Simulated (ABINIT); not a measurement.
Related calculations, starting from AlP (F-43m).

```cif
data_structure
_symmetry_space_group_name_H-M 'P 1'
_symmetry_Int_Tables_number 1
_cell_length_a 3.8700
_cell_length_b 3.8700
_cell_length_c 3.8700
_cell_angle_alpha 60.000
_cell_angle_beta 60.000
_cell_angle_gamma 60.000
_cell_volume 40.98
loop_
_atom_site_label
_atom_site_type_symbol
_atom_site_fract_x
_atom_site_fract_y
_atom_site_fract_z
_atom_site_occupancy
Al1 Al 0.00000 0.00000 0.00000 1
P2 P 0.75000 0.75000 0.75000 1
```

The cell and positions are those that the Materials Project relaxed with its own functionals (PBE, PBE+U or r2SCAN), kept fixed.

One G0W0 run on PBE (6×6×6 mesh, 228 bands, screening to 244.9 eV, Godby-Needs plasmon pole) corrected all points of the mesh. The rows give the lowest empty level at some of them and its correction, each set counted from its own valence top. Program: ABINIT 10.8.3.

```
               k point  PBE level (eV)  correction (eV)
 (0.500, 0.500, 0.000)           1.587            0.825
 (0.500, 0.333, 0.000)           2.282            0.865
 (0.333, 0.000, 0.000)           3.019            0.936
(-0.333, 0.500, 0.167)           3.316            0.846
 (0.167, 0.167, 0.000)           3.584            0.932
(-0.167, 0.167, 0.000)           4.303            0.988
```

Question: Fit the values against the PBE level by a straight line and predict the withheld point, (0.500, 0.333, 0.167) (PBE level = 3.85). How good is the prediction?

Least squares: the means are x = 3.015 and y = 0.899 eV; Σ(x − x̄)(y − ȳ) = 0.2492 and Σ(x − x̄)² = 4.648, so the slope is 0.05362.

correction: 0.737 +0.0536 x eV, with an r.m.s. residual of 0.033 eV. It predicts 0.943 eV; the run gave 0.880 eV, a miss of −0.063 eV, 39 % of the range of the series. The form is too simple for this series.

A rigid shift has slope zero. Here the lowest empty band is stretched by 5.4 %, and over these points the correction spans 0.16 eV.

Limits: not at the basis limit.

Measured cost of this study's runs, whether or not they are used above (ABINIT, PBE, AlP, 2 atoms, k-mesh 6×6×6, cutoff 18 Ha), all on 4 MPI ranks of Arm Neoverse V1, shared host:

| run | bands | screening cutoff | frequencies | wall time |
| --- | --- | --- | --- | --- |
| SCF | – | – | – | 3.5 s |
| states at fixed density | 236 | – | – | 7.9 s |
| screening | 228 | 9 Ha | plasmon pole | 2.6 min |
| G0W0 self-energy | 228 | 9 Ha | plasmon pole | 45 min |

Each time is that of one step. Some steps read the files of earlier runs, which need not all be listed here.

[Paths, hosts, dates, memory and timing lines, banners, echoed tables and standing remarks are left out of the program output.]

[Logs are printed without paths, hosts, clocks, repeated set-up lines and the standing remarks that a program may print on its own settings, such as how far it seeks lower states.]

[Runs of the session that timed out or met a known fault of the program may be left out.]

[Hosts, paths, dates, database ids (printed as entryN), source tags and the programs' standing remarks are cut or masked in the printed files.]

[G0W0 gaps are taken among the corrected bands and points alone; a level outside them can change the order at an edge.]

[Where the unnamed code stands beside ABINIT at settings called matched, ABINIT's density can come from a denser mesh and the files from another edition; pairs whose starting gaps differed by over 0.03 eV were left out, so agreement reads better than it is.]
